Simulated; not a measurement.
**V_Sr in SrO (Fm-3m), charge −2**

Aim: the structure, spin and electronic states of V_Sr in SrO (Fm-3m) with charge −2. The model is a cell of 24 host atoms with 1 Sr taken out.

Program: an electronic-structure code. Level of theory: plane-wave PAW DFT, r2SCAN; relaxation and single points of a defect supercell at fixed charge in a uniform background. Results are calculated unless marked as measured.

**1. Starting point**

The cell holds 23 atoms: 11 Sr and 12 O. Its edges and angles: a = 7.298 Å, b = 7.298 Å, c = 10.947 Å, α = 60.0°, β = 60.0°, γ = 60.0°. It derives from SrO (space group Fm-3m). Nearest the centre at fractional (0.750, 0.250, 0.500): O23 at 2.58 Å, O4 at 2.58 Å, O10 at 2.58 Å, O6 at 2.58 Å, O17 at 2.58 Å, O21 at 2.58 Å, Sr5 at 3.65 Å, Sr3 at 3.65 Å. The cell carries charge −2.

Structure file:

```xyz
23
Lattice="0.0000 5.1603 5.1603 5.1603 0.0000 5.1603 7.7404 7.7404 0.0000" Properties=species:S:1:pos:R:3 pbc="T T T"
Sr    2.5801    2.5801    2.5801
O     0.0000    0.0000    0.0000
Sr    5.1603    5.1603    2.5801
O     2.5801    2.5801    0.0000
Sr    7.7404    7.7404    2.5801
O     5.1603    5.1603    0.0000
Sr    5.1603    2.5801    5.1603
O     2.5801    0.0000    2.5801
Sr    7.7404    5.1603    5.1603
O     5.1603    2.5801    2.5801
Sr   10.3205    7.7404    5.1603
O     7.7404    5.1603    2.5801
Sr    2.5801    5.1603    5.1603
O     0.0000    2.5801    2.5801
O     2.5801    5.1603    2.5801
Sr    7.7404   10.3205    5.1603
O     5.1603    7.7404    2.5801
Sr    5.1603    5.1603    7.7404
O     2.5801    2.5801    5.1603
Sr    7.7404    7.7404    7.7404
O     5.1603    5.1603    5.1603
Sr   10.3205   10.3205    7.7404
O     7.7404    7.7404    5.1603
```

The host's dielectric constants go in as inputs: 3.86 for the electrons alone, 21.43 with the ions, computed on the host (DFPT, PBEsol, on the r2SCAN cell), and a cell off the functional's own equilibrium shifts the ionic part.

The cell's shortest repeat is 7.3 Å.

**2. Relaxing the atoms, r2SCAN**

Random displacements of about 0.05 Å break the site symmetry at the start, so that the relaxation can reach a distorted minimum if there is one. Forces are taken at one point at (¼, ¼, ¼). The cell holds 2 electrons more than the neutral one, with a uniform background that keeps it neutral on the whole.

qm2.relax/input.yaml reads:

```yaml
crystal:
  lattice:
    - [0.0, 2.58013597, 2.58013597]
    - [2.58013597, 0.0, 2.58013597]
    - [2.58013597, 2.58013597, 0.0]
  atoms:
    - { symbol: Sr, position: [0.5, 0.5, 0.5] }
    - { symbol: O, position: [0.0, 0.0, 0.0] }
  supercell: [2, 2, 3]
  defects: [{ vacancy: 14 }]
total_charge: -2
basis:
  ecutwfc: 500
  xc_grid: 2
hamiltonian:
  xc: r2scan
  pseudopotentials: { kind: paw, paw: { folder: soft_1 } }
kpoints:
  mp_grid: { grid: [1, 1, 1], shift: [0.25, 0.25, 0.25] }
scf:
  occupations: { method: fixed }
  max_iter: 100
output:
  forces: true
  charged_corrections: { epsilon: 3.86, static_epsilon: 21.43 }
relax:
  f_tol: 0.02
  max_steps: 80
  random_displacement: { amplitude: 0.05, seed: 3373 }
checkpoint:
  write: "../qm2.relax.run"
  compress: false
  write_wavefunctions: true
  write_every: 100000
```

On the command line:

```sh
$ dft run input.yaml --threads 4 --pin off --max-ram 7536MiB --backend cpu --events-out ev --progress --plain --runs-dir out
```

Numbers of over 12 decimals in the logs are rounded to 6 here.

Output:

```text
[... repeated set-up lines and file paths are left out, and long positions are rounded to six places ...]
Engine: dft, aarch64-unknown-linux-gnu
Pseudopotentials: kind: paw
Pseudopotential: Sr, paw, valence charge 10, recommended cutoff 500 eV (meta_gga), soft_1/Sr.paw
Pseudopotential: O, paw, valence charge 6, recommended cutoff 500 eV (meta_gga), soft_1/O.paw
Functional definition: r2SCAN
  parameter k0 = 0.174
  parameter k1 = 0.065
  parameter a1 = 4.9479
  exchange = r2scan_x(k0 = k0, k1 = k1, a1 = a1)
  correlation = r2scan_c
Crystal: 23 atoms, lattice volume = 412.229 Å³
Basis set: ecut = 500 eV, 10419 PW (Γ), exchange–correlation on 108×108×160 points (8 copies of the dense FFT grid, shifted against one another)
Bands: 115, of which v1, the nominal top of the filled ones, is band 92 counted from 1 (91 counted from 0)
Symmetry: 1 space group operations
k-points: 1
Non-local potential: Sr, projectors of the file, l = 0: 3, l = 1: 2, l = 2: 2
Non-local potential: O, projectors of the file, l = 0: 2, l = 1: 2, l = 2: 1
PAW form: soft (Blöchl's): semilocal exchange-correlation on the pseudo side does not see the compensation charge
PAW frozen core: Sr, regenerated for the run's functional (the file was generated under x = pbe(κ = 0.804, μ = 0.219515), c = pbe(β = 0.066725))
PAW frozen core: O, regenerated for the run's functional (the file was generated under x = pbe(κ = 0.804, μ = 0.219515), c = pbe(β = 0.066725))
PAW one-centre angular grid: Sr, 302 points (default); XC on 160 Gauss nodes
PAW one-centre angular grid: O, 302 points (default); XC on 160 Gauss nodes
Initial density: superposition of atomic densities (chi_scale 0.1, normalization cell, long waves kept (reshape's long-wave potential 0.30 eV rms))
Initial wavefunctions: pseudopotential atomic-orbital guess
Functional: x = r2scan, c = r2scan; τ floored in thin density (d = 2e-4 eV/Å³)
SCF iter   1: F=—  HF=-45948.104343 eV  |F-HF|=—  |Δ(HF+E_count)|=         —  Δρ=8.91e-2  dr2=2.74e1  dr2_τ=8.84e-1  ethr=3.10e-3  ⟨swp⟩=10.0  Hψ=435  notcnv=0  defer=20
preconditioner: auto → Resta (q_TF=auto, 2.385 Å⁻¹)  ε∞=3.3  [insulator: Δε(μ)=2.006 eV  Ē_g=15.509 eV  n_scr=88 (ndim 8)  ℏωp=23.3 eV  f_vac=0.005  ε∞_Penn≈3.3]
SCF iter   2: F=—  HF=-45946.500881 eV  |F-HF|=—  |Δ(HF+E_count)|=    1.60e0  Δρ=3.60e-2  dr2=6.45e0  dr2_τ=1.11e0  ethr=3.10e-3  ⟨swp⟩=4.0  Hψ=246  notcnv=0  defer=20
SCF iter   3: F=—  HF=-45945.873695 eV  |F-HF|=—  |Δ(HF+E_count)|=   6.27e-1  Δρ=1.56e-2  dr2=1.28e0  dr2_τ=3.77e-2  ethr=3.10e-3  ⟨swp⟩=2.0  Hψ=146  notcnv=0  defer=19
SCF iter   4: F=—  HF=-45946.331080 eV  |F-HF|=—  |Δ(HF+E_count)|=   4.57e-1  Δρ=7.26e-3  dr2=1.74e-1  dr2_τ=2.49e-2  ethr=6.96e-4  ⟨swp⟩=3.0  Hψ=183  notcnv=0  defer=20
SCF iter   5: F=—  HF=-45946.312775 eV  |F-HF|=—  |Δ(HF+E_count)|=   1.83e-2  Δρ=2.89e-3  dr2=3.82e-2  dr2_τ=3.34e-3  ethr=9.46e-5  ⟨swp⟩=3.0  Hψ=182  notcnv=0  defer=21
SCF iter   6: F=—  HF=-45946.310310 eV  |F-HF|=—  |Δ(HF+E_count)|=   2.46e-3  Δρ=6.99e-4  dr2=1.99e-3  dr2_τ=1.59e-4  ethr=2.08e-5  ⟨swp⟩=3.0  Hψ=145  notcnv=0  defer=21
SCF iter   7: F=—  HF=-45946.311855 eV  |F-HF|=—  |Δ(HF+E_count)|=   1.54e-3  Δρ=2.96e-4  dr2=3.54e-4  dr2_τ=3.04e-5  ethr=1.08e-6  ⟨swp⟩=2.0  Hψ=178  notcnv=0  defer=21
SCF iter   8: F=—  HF=-45946.311854 eV  |F-HF|=—  |Δ(HF+E_count)|=   9.64e-7  Δρ=1.81e-4  dr2=1.29e-4  dr2_τ=1.21e-5  ethr=1.92e-7  ⟨swp⟩=2.0  Hψ=179  notcnv=0  defer=21
SCF iter   9: F=-45946.311848 eV  HF=-45946.311848 eV  |F-HF|=2.60e-7  |Δ(HF+E_count)|=   5.90e-6  Δρ=3.57e-5  dr2=7.11e-6  dr2_τ=3.37e-7  ethr=5.43e-9  ⟨swp⟩=4.0  Hψ=475  notcnv=0
SCF 1 converged in 9 iterations: F = -45946.311848 eV  dr2 = 7.11e-6
  greatest PAW one-centre occupation: 0.989 electrons in one spin orbital (limit 2), on the Sr atom at site 10 (counted from 0), in its partial waves of l = 0
relax step   1: F+E_penalty+E_count = -45946.31184830 eV  Δ(F+E_penalty+E_count) = +0.000e0 eV  max|allowed force component| = 1.908e0 eV/Å  Δτ_max = 0.0000 Å  (9 SCF iters, dr2 threshold 1.00e-5 eV, accepted)
[... the SCF cycles and remarks between the steps are left out from here to the last step ...]
relax step   2: F+E_penalty+E_count = -45947.59782525 eV  Δ(F+E_penalty+E_count) = -1.286e0 eV  max|allowed force component| = 8.197e-1 eV/Å  Δτ_max = 0.1996 Å  (7 SCF iters, dr2 threshold 1.00e-4 eV, accepted)
relax step   3: F+E_penalty+E_count = -45947.84656933 eV  Δ(F+E_penalty+E_count) = -2.487e-1 eV  max|allowed force component| = 1.054e-1 eV/Å  Δτ_max = 0.1203 Å  (6 SCF iters, dr2 threshold 4.20e-5 eV, accepted)
relax step   4: F+E_penalty+E_count = -45947.85480429 eV  Δ(F+E_penalty+E_count) = -8.235e-3 eV  max|allowed force component| = 1.125e-2 eV/Å  Δτ_max = 0.0304 Å  (6 SCF iters, dr2 threshold 6.95e-7 eV, accepted)
iter 1 solved again at ethr=2.06e-10 eV; its pass at ethr=3.10e-3 eV (dr2=3.80e-7 eV) is discarded
SCF iter   1: F=—  HF=-45947.854804 eV  |F-HF|=—  |Δ(HF+E_count)|=         —  Δρ=1.08e-5  dr2=3.80e-7  dr2_τ=4.10e-8  ethr=2.06e-10  ⟨swp⟩=1.0  Hψ=281  notcnv=0  defer=20
SCF iter   2: F=-45947.854804 eV  HF=-45947.854804 eV  |F-HF|=1.20e-8  |Δ(HF+E_count)|=   1.56e-8  Δρ=4.66e-6  dr2=8.30e-8  dr2_τ=1.33e-8  ethr=5.43e-11  ⟨swp⟩=3.0  Hψ=481  notcnv=0
SCF 5 converged in 2 iterations: F = -45947.854804 eV  dr2 = 8.30e-8
relax step   5: F+E_penalty+E_count = -45947.85480444 eV  Δ(F+E_penalty+E_count) = -1.469e-7 eV  max|allowed force component| = 1.126e-2 eV/Å  Δτ_max = 0.0000 Å  (2 SCF iters, accepted)
NSCF: frozen V_eff on 1 k-points
the band table was solved once a step of the walk had ended and its energy, with any forces and stress, was formed, with the checks that follow a solve (735 applications of the Hamiltonian). They found nothing against the state; [...]
iter 1 solved again at ethr=4.53e-11 eV; its pass at ethr=3.10e-3 eV (dr2=8.34e-8 eV) is discarded
SCF iter   1: F=—  HF=-45947.854804 eV  |F-HF|=—  |Δ(HF+E_count)|=         —  Δρ=4.67e-6  dr2=8.33e-8  dr2_τ=1.34e-8  ethr=4.53e-11  ⟨swp⟩=1.0  Hψ=322  notcnv=0
SCF iter   2: F=-45947.854804 eV  HF=-45947.854804 eV  |F-HF|=1.14e-8  |Δ(HF+E_count)|=   1.72e-8  Δρ=2.49e-6  dr2=3.19e-8  dr2_τ=2.20e-9  ethr=4.53e-11  ⟨swp⟩=4.0  Hψ=328  notcnv=0
SCF 6 converged in 2 iterations: F = -45947.854804 eV  dr2 = 3.19e-8
NSCF: frozen V_eff on 1 k-points
the band table was solved once a step of the walk had ended and its energy, with any forces and stress, was formed, with the checks that follow a solve (523 applications of the Hamiltonian). They found nothing against the state; [...]
SCF converged after 2 iterations
Free energy (F): -45947.854804 eV
Harris-Foulkes:  -45947.854804 eV  (|F-HF|=1.14e-8)
Internal energy: -45947.854804 eV  (E = F + TS)
E sigma→0 (E₀):  -45947.854804 eV
Fermi energy:    6.832174 eV
--- Per-component energies (eV) ---
  E_band       = -938.723452
  E_kinetic    = 4656.181189
  E_local      = -11086.785703  (includes V_loc(G=0)·N_el)
  E_nonlocal   = 3184.100993
  E_hartree    = 3150.533424
  E_xc         = -2706.813678
  E_vxc        = -3161.248021  (∫ρ·V_xc dr)
  E_paw        = -31805.177870  (= ΣΔE_a)
  E_vpaw       = -1014.630020  (= ΣTr[D̂ρ^β])
  E_aug_tail   = 0.003145  (compensation charges beyond the density's cutoff)
  E_vtau       = 182.584208  (kinetic-family band-sum trace: ∫τ·v_τ [+ j·A + Jᵃ·Aᵃ] dr)
  E_ewald      = -11337.906613
  E_core_change = -1.989692  (= ΣΔE_core)
  E_smearing   = -0.000000  (= −TS)
  E_closure    = 0.000000  (closes the sum)
  E_deformation_potential = -34.544968  (in the stress; not in F)
  Σ components = -45947.854804   (vs F -45947.854804, Δ=0.00e0)
--- Forces (eV/Å), atoms counted from 1 ---
  atom   1  Sr    -0.00100105     0.00341341     0.00611542
  atom   2  O     -0.00032172     0.00140375    -0.00225830
  atom   3  Sr     0.00234723     0.00280312     0.00090474
  atom   4  O     -0.01122209    -0.00962529     0.00243266
  atom   5  Sr     0.00284057    -0.00100318    -0.00481197
  atom   6  O      0.00606788     0.00986365    -0.00339713
  atom   7  Sr     0.00654988     0.00246372     0.00060126
  atom   8  O      0.00233396    -0.00017775     0.00395822
  atom   9  Sr     0.00020375     0.00216140    -0.00038214
  atom  10  O     -0.00708737    -0.01024845     0.00601755
  atom  11  Sr    -0.00548443    -0.00357880    -0.00025247
  atom  12  O      0.00257006     0.00499193    -0.00256099
  atom  13  Sr     0.00177208     0.00379401    -0.00009381
  atom  14  O     -0.00150807    -0.00035749    -0.00388625
  atom  15  O     -0.00743272    -0.00680969    -0.00107795
  atom  16  Sr    -0.00155341    -0.00283871     0.00375685
  atom  17  O      0.00297676     0.00407031    -0.00684747
  atom  18  Sr     0.00292633     0.00049964     0.00416881
  atom  19  O      0.00088968    -0.00128349    -0.00150355
  atom  20  Sr     0.00390981    -0.00020343    -0.00010231
  atom  21  O     -0.00889599    -0.00967084     0.00518568
  atom  22  Sr     0.00051288     0.00325821    -0.00352190
  atom  23  O      0.00922073     0.00630563    -0.00359731
  max |Σ_I F_I| component: 1.15e-3 eV/Å
--- Charged-cell corrections in eV (Makov–Payne, q = -2.000 e, ε = 21.430) ---
  F (periodic)     = -45947.854804  (uncorrected; the corrections below are reported, never added to it)
  E_corr1          = +0.503285  (monopole, q²α_M/2εL)
  F Makov-Payne    = -45947.351519  (F + E_corr1; no measured alignment; for a localised charge, not one spread in a band: unchecked)
  no potential alignment in this run, which stands beside a crystal: run the host's input off dft write-host-input, and read the two finished runs by dft place-levels (neither reads a slab, a wire or a sheet, whose cell leaves a vacuum)
--- Band table (eV) ---
  k-point 0: bands = ["-27.0602", "-27.0120", "-27.0053", "-26.9929", [... 107 left out ...] "14.4884", "14.6104", "14.6359", "14.7686"]
--- Relaxed structure (5 steps of the walk, 5 accepted, 0 SCFs on fresh bases) ---
  F+E_penalty+E_count = -45947.85480444 eV   max|allowed force component| = 1.126e-2 eV/Å
  atoms:
    - { symbol: Sr, position: [0.237122, 0.247762, 0.176568] }
    - { symbol: O, position: [-0.010928, 0.010385, 0.000115] }
    - { symbol: Sr, position: [0.249194, 0.250156, 0.500085] }
    - { symbol: O, position: [0.019448, -0.018020, 0.319949] }
    - { symbol: Sr, position: [0.261312, 0.252600, 0.823608] }
    - { symbol: O, position: [0.017358, -0.019918, 0.680344] }
    - { symbol: Sr, position: [0.253242, 0.754106, 0.158916] }
    - { symbol: O, position: [-0.006475, 0.494377, 0.007941] }
    - { symbol: Sr, position: [0.249193, 0.750230, 0.500087] }
    - { symbol: O, position: [0.018091, 0.518924, 0.317961] }
    - { symbol: Sr, position: [0.245217, 0.746266, 0.841312] }
    - { symbol: O, position: [0.001780, 0.502809, 0.663284] }
    - { symbol: Sr, position: [0.749200, 0.250190, 0.173520] }
    - { symbol: O, position: [0.504982, 0.005912, -0.007558] }
    - { symbol: O, position: [0.496743, -0.002348, 0.337024] }
    - { symbol: Sr, position: [0.749181, 0.250132, 0.826769] }
    - { symbol: O, position: [0.480390, -0.018587, 0.682477] }
    - { symbol: Sr, position: [0.746823, 0.738131, 0.176536] }
    - { symbol: O, position: [0.509414, 0.490059, 0.000124] }
    - { symbol: Sr, position: [0.749316, 0.750028, 0.500078] }
    - { symbol: O, position: [0.480997, 0.520361, 0.319955] }
    - { symbol: Sr, position: [0.751604, 0.762231, 0.823592] }
    - { symbol: O, position: [0.479098, 0.518385, 0.680350] }
```

Elapsed: 23 s, on 4 threads of Arm Neoverse V1, shared host; peak memory 0.78 GiB.

Relaxation path:

| step | energy less that of the first step (eV) | largest force component (eV/Å) |
| --- | --- | --- |
| 1 | 0.0000 | 1.9076 |
| 2 | -1.2860 | 0.8197 |
| 3 | -1.5347 | 0.1054 |
| 4 | -1.5430 | 0.0112 |
| 5 | -1.5430 | 0.0113 |

The atoms that moved most (Å, from the sites as typed, ahead of the random displacement, the mean shift of all atoms taken out):

| atom | dx | dy | dz | length |
| --- | --- | --- | --- | --- |
| O23 | 0.199 | 0.001 | -0.010 | 0.199 |
| O21 | 0.000 | -0.199 | 0.010 | 0.199 |
| O4 | -0.199 | 0.000 | 0.010 | 0.199 |
| O6 | 0.001 | 0.198 | -0.010 | 0.199 |
| O17 | 0.025 | 0.024 | -0.194 | 0.197 |
| O10 | -0.023 | -0.023 | 0.194 | 0.197 |
| Sr5 | -0.064 | -0.014 | 0.075 | 0.099 |
| Sr22 | -0.014 | -0.064 | 0.074 | 0.099 |

The relaxed structure:

```xyz
23
Lattice="0.0000 5.1603 5.1603 5.1603 0.0000 5.1603 7.7404 7.7404 0.0000" Properties=species:S:1:pos:R:3 pbc="T T T"
Sr    2.6452    2.5903    2.5021
O     0.0545   -0.0555   -0.0028
Sr    5.1617    5.1568    2.5768
O     2.3835    2.5769    0.0074
Sr    7.6785    7.7235    2.6519
O     5.1634    5.3557   -0.0132
Sr    5.1215    2.5369    5.1982
O     2.6126    0.0281    2.5177
Sr    7.7423    5.1568    5.1573
O     5.1389    2.5545    2.7711
Sr   10.3630    7.7775    5.1163
O     7.7287    5.1433    2.6038
Sr    2.6342    5.2092    5.1571
O    -0.0280    2.5473    2.6364
O     2.5966    5.1720    2.5512
Sr    7.6903   10.2655    5.1567
O     5.1867    7.7616    2.3830
Sr    5.1754    5.2203    7.6628
O     2.5298    2.6297    5.1576
Sr    7.7412    7.7375    7.7370
O     5.1618    4.9587    5.1673
Sr   10.3083   10.2534    7.8118
O     7.9412    7.7385    5.1473
```

The largest force component ends at 0.0113 eV/Å, within the tolerance of 0.02 eV/Å. The energy fell by 1.54 eV, counted from the randomly displaced start.

The atoms nearest to the centre after the run:

| atom | distance (Å) |
| --- | --- |
| O10 | 2.771 |
| O6 | 2.776 |
| O4 | 2.777 |
| O17 | 2.777 |
| O23 | 2.781 |
| O21 | 2.782 |
| Sr1 | 3.548 |
| Sr22 | 3.551 |
| Sr18 | 3.552 |
| Sr5 | 3.554 |
| Sr16 | 3.575 |
| Sr13 | 3.576 |

(Part 1 of 2 ends here.)

[Logs are printed without paths, hosts, clocks, repeated set-up lines and the standing remarks that a program may print on its own settings, such as how far it seeks lower states.]

[Hosts, paths, dates, database ids (printed as entryN), source tags and the programs' standing remarks are cut or masked in the printed files.]

[A defect's name tells the site on which it was built; relaxed atoms can leave that site.]

[For some hosts the program warned that the k-mesh of the response run may be too coarse for force constants and the static dielectric constant; such warnings are not shown here.]
